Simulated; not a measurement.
# Magnetic state of LaCrAsO from several starts, part 2 of 2

Aim: find out whether LaCrAsO carries moments, and which collinear order costs least.

Plane-wave spin-polarised DFT; first run at PBE; each input names its own settings.

So far, largest site moment (μB): step 2 (run 1 (ferro ++)) 2.15; step 3 (start 2: antiferro q=(0,1/2,0) +−+−) 2.33.

### Step 4. Run 3 (antiferro +−)

Level of this step: PBE; plane-wave spin-polarised DFT, collinear, default PAW files, self-consistent single point.

A self-consistent run from these starting moments shows which magnetic state they lead to.

Input file input.yaml:

```yaml
crystal:
  lattice:
    - [4.0412, 0.0, 0.0]
    - [0.0, 4.0412, 0.0]
    - [0.0, 0.0, 8.9863]
  atoms:
    - { symbol: La, position: [0.5, 0.0, 0.1365] }
    - { symbol: La, position: [0.0, 0.5, 0.8635] }
    - { symbol: Cr, position: [0.0, 0.0, 0.5], spin: 2.5 }
    - { symbol: Cr, position: [0.5, 0.5, 0.5], spin: -2.5 }
    - { symbol: As, position: [0.5, 0.0, 0.6625] }
    - { symbol: As, position: [0.0, 0.5, 0.3375] }
    - { symbol: O, position: [0.0, 0.0, 0.0] }
    - { symbol: O, position: [0.5, 0.5, 0.0] }
magnetization:
  spin_polarized: true
kpoints:
  mp_grid: { grid: [8, 8, 4] }
hamiltonian:
  xc: pbe
scf:
  occupations: { method: fermi_dirac, width: 0.1 }
  lower_state_search: "off"
checkpoint:
  write: ground.run
  compress: false
  write_wavefunctions: false
  write_every: 100000
```

On the command line:

```console
$ dft run input.yaml --threads 4 --pin off --max-ram 8192MiB --backend cpu --events-out ev --progress --plain --runs-dir out
```

Numbers of over 12 decimals in the logs are rounded to 6 here.

The program printed:

```text
[...]
Crystal: 8 atoms, lattice volume = 146.758 Å³
Basis set: ecut = 420 eV, 2887 PW (Γ)
Bands: 59, of which v1, the nominal top of the filled ones, is band 46 counted from 1 (45 counted from 0)
Symmetry: 8 space group operations
[...]
k-points: 45 of 256 (time reversal used)
[...]
Starting moments: Σ|m| = 5 μB on 2 of 8 sites
[...]
Per-site moments (μB) at R_I (Å): [(8.526652453548387e-8, 0.975058), (8.526652469224221e-8, 0.975058), (2.423182, 1.028377), (-2.423162, 1.028377), (8.7717771067152e-7, 1.028377), (8.771777106182315e-7, 1.028377), (-0.0077927, 0.975058), (0.00779293, 0.975058)]
Free energy (F): -30112.193959 eV
[...]
Internal energy: -30112.069398 eV  (E = F + TS)
E sigma→0 (E₀):  -30112.131679 eV
Entropy (-TS):   -0.124562 eV (-15.570 meV/atom)
Fermi energy:    12.242862 eV
[...]
[key lines of the parts left out:]
SCF converged after 20 iterations
Magnetization: 0.0000 μB (46.0000 up, 46.0000 down)
```

Run time: 44 s. Hardware: 4 threads of Arm Neoverse V1, shared host; peak memory 0.86 GiB.

Site moment by atom:

| atom | site moment (μB) |
| --- | --- |
| La1 | 0.00 |
| La2 | 0.00 |
| Cr3 | 2.42 |
| Cr4 | -2.42 |
| As5 | 0.00 |
| As6 | 0.00 |
| O7 | -0.01 |
| O8 | 0.01 |

The run ends antiferromagnetic, with moments up to 2.42 μB, 30.9 meV an atom below the first run in free energy.

### Step 5. Start 4: antiferro q=(1/2,1/2,0) +−+−

The density is converged from the given moments; the state reached depends on that start.

The cell is doubled to 16 atoms to hold this order.

Input file input.yaml:

```yaml
crystal:
  lattice:
    - [8.0824, 0.0, 0.0]
    - [4.0412, 4.0412, 0.0]
    - [0.0, 0.0, 8.9863]
  atoms:
    - { symbol: La, position: [0.25, 0.0, 0.1365] }
    - { symbol: La, position: [0.75, 0.0, 0.1365] }
    - { symbol: La, position: [0.75, 0.5, 0.8635] }
    - { symbol: La, position: [0.25, 0.5, 0.8635] }
    - { symbol: Cr, position: [0.0, 0.0, 0.5], spin: 2.5 }
    - { symbol: Cr, position: [0.5, 0.0, 0.5], spin: -2.5 }
    - { symbol: Cr, position: [0.0, 0.5, 0.5], spin: 2.5 }
    - { symbol: Cr, position: [0.5, 0.5, 0.5], spin: -2.5 }
    - { symbol: As, position: [0.25, 0.0, 0.6625] }
    - { symbol: As, position: [0.75, 0.0, 0.6625] }
    - { symbol: As, position: [0.75, 0.5, 0.3375] }
    - { symbol: As, position: [0.25, 0.5, 0.3375] }
    - { symbol: O, position: [0.0, 0.0, 0.0] }
    - { symbol: O, position: [0.5, 0.0, 0.0] }
    - { symbol: O, position: [0.0, 0.5, 0.0] }
    - { symbol: O, position: [0.5, 0.5, 0.0] }
magnetization:
  spin_polarized: true
kpoints:
  mp_grid: { grid: [4, 8, 4] }
hamiltonian:
  xc: pbe
scf:
  occupations: { method: fermi_dirac, width: 0.1 }
  lower_state_search: "off"
checkpoint:
  write: ground.run
  compress: false
  write_wavefunctions: false
  write_every: 100000
```

The program printed:

```text
[...]
Crystal: 16 atoms, lattice volume = 293.516 Å³
Basis set: ecut = 420 eV, 5763 PW (Γ)
Bands: 117, of which v1, the nominal top of the filled ones, is band 92 counted from 1 (91 counted from 0)
Symmetry: 8 space group operations
[...]
k-points: 39 of 128
[...]
Starting moments: Σ|m| = 10 μB on 4 of 16 sites
[...]
Free energy (F): -60223.652299 eV
[...]
Internal energy: -60223.307032 eV  (E = F + TS)
E sigma→0 (E₀):  -60223.479666 eV
Entropy (-TS):   -0.345267 eV (-21.579 meV/atom)
Fermi energy:    12.394445 eV
[...]
[key lines of the parts left out:]
SCF converged after 20 iterations
Magnetization: 0.0000 μB (92.0000 up, 92.0000 down)
```

Run time: 48 s. Hardware: 4 threads; peak memory 2.1 GiB.

The run ends antiferromagnetic, with moments up to 2.34 μB, 15.1 meV an atom above the first run in free energy.

### Step 6. Ranking

Lowest of the starts tried; no proof of the ground state. Ranking, by row:

| typed order | final state | order kept | energy over the lowest (meV an atom) | energy (meV a magnetic atom) | largest moment (μB) | net moment (μB a cell) | atoms |
| --- | --- | --- | --- | --- | --- | --- | --- |
| antiferro +- | antiferromagnetic | yes | 0 | 0 | 2.423 | 0 | 8 |
| ferro ++ | ferromagnetic | yes | 30.91 | 123.6 | 2.154 | 4.612 | 8 |
| antiferro q=(0,1/2,0) +-+- | antiferromagnetic | yes | 34.75 | 139 | 2.33 | 0 | 16 |
| antiferro q=(1/2,1/2,0) +-+- | antiferromagnetic | yes | 45.98 | 183.9 | 2.336 | 0 | 16 |

### Step 7. Against a Heisenberg model

Couplings from a run on the lowest state (constrained moments), the nearest shells, then any above a tenth of the largest J:

| pair | distance (Å) | mean J (meV) | range within the shell (meV) |
| --- | --- | --- | --- |
| Cr–Cr | 2.86 | -8.37 | 0 |
| Cr–Cr | 4.04 | 21.8 | 0 |
| Cr–Cr | 5.72 | -5.89 | 0 |
| Cr–Cr | 6.39 | 0.329 | 0 |
| Cr–Cr | 8.08 | -0.122 | 0 |
| Cr–Cr | 8.57 | -1.06 | 0 |
| Cr–Cr | 8.99 | 0.00463 | 0 |
| Cr–Cr | 9.04 | 0.751 | 0 |

With E = −Σ J e·e over ordered pairs, summed pair by pair out to 11.43 Å, the orders cost (meV a magnetic atom):

| typed order | self-consistent | from the couplings |
| --- | --- | --- |
| antiferro +- | 0.0 | 0.0 |
| ferro ++ | 123.6 | 79.7 |
| antiferro q=(0,1/2,0) +-+- | 139.0 | 85.8 |
| antiferro q=(1/2,1/2,0) +-+- | 183.9 | 226.1 |

### Step 8. What came out

```yaml
lowest_state_found: antiferromagnetic (typed antiferro +−)
largest_site_moment_in_that_state: 2.42 μB
net_moment_a_cell_in_that_state: 0 μB
next_state: ferromagnetic, 124 meV a magnetic atom higher
```

What this shows: Of the runs that finished, the antiferromagnetic state from the start «antiferro +−» lies lowest, with moments up to 2.42 μB, 124 meV a magnetic atom below the next, a ferromagnetic state. A coupling run on the lowest state with moments reads a negative rotation (-0.32 meV a cell at q = (0.00, 0.00, -0.50) of its cell, a point of a coarse mesh), so another order, collinear or not, may lie lower; for orders in the ranking the self-consistent energies outweigh this reading. The couplings rank the orders as the self-consistent runs do; the largest miss is 53.2 meV, on an order at 139 meV.

What this leaves open: Only free energies at a smearing of 0.1 eV are compared; with states at the Fermi level the differences shift at zero width. Only 4 distinct end states were reached, which is no proof of the ground state: further patterns and wavevectors are not in the ranking. The cell is a database entry; whether it is the phase that this substance takes at low temperature was not checked, so the results belong to this structure alone. The program's own search for lower states was off in the run that this rests on. This state has no gap, for one spin at least. Whether the real crystal is a metal was not checked: correlation or a distortion that this level or cell lacks can open a gap in such compounds.

[Logs and program files are shortened in this print: banners, set-up blocks, solver, clock and traceback lines can be left out without a mark of their own.]

[Logs are printed without paths, hosts, clocks, repeated set-up lines and the standing remarks that a program may print on its own settings, such as how far it seeks lower states.]

[Hosts, paths, dates, database ids (printed as entryN), source tags and the programs' standing remarks are cut or masked in the printed files.]

[Where a cell is said to come from a database of computed structures, the database is the Materials Project.]
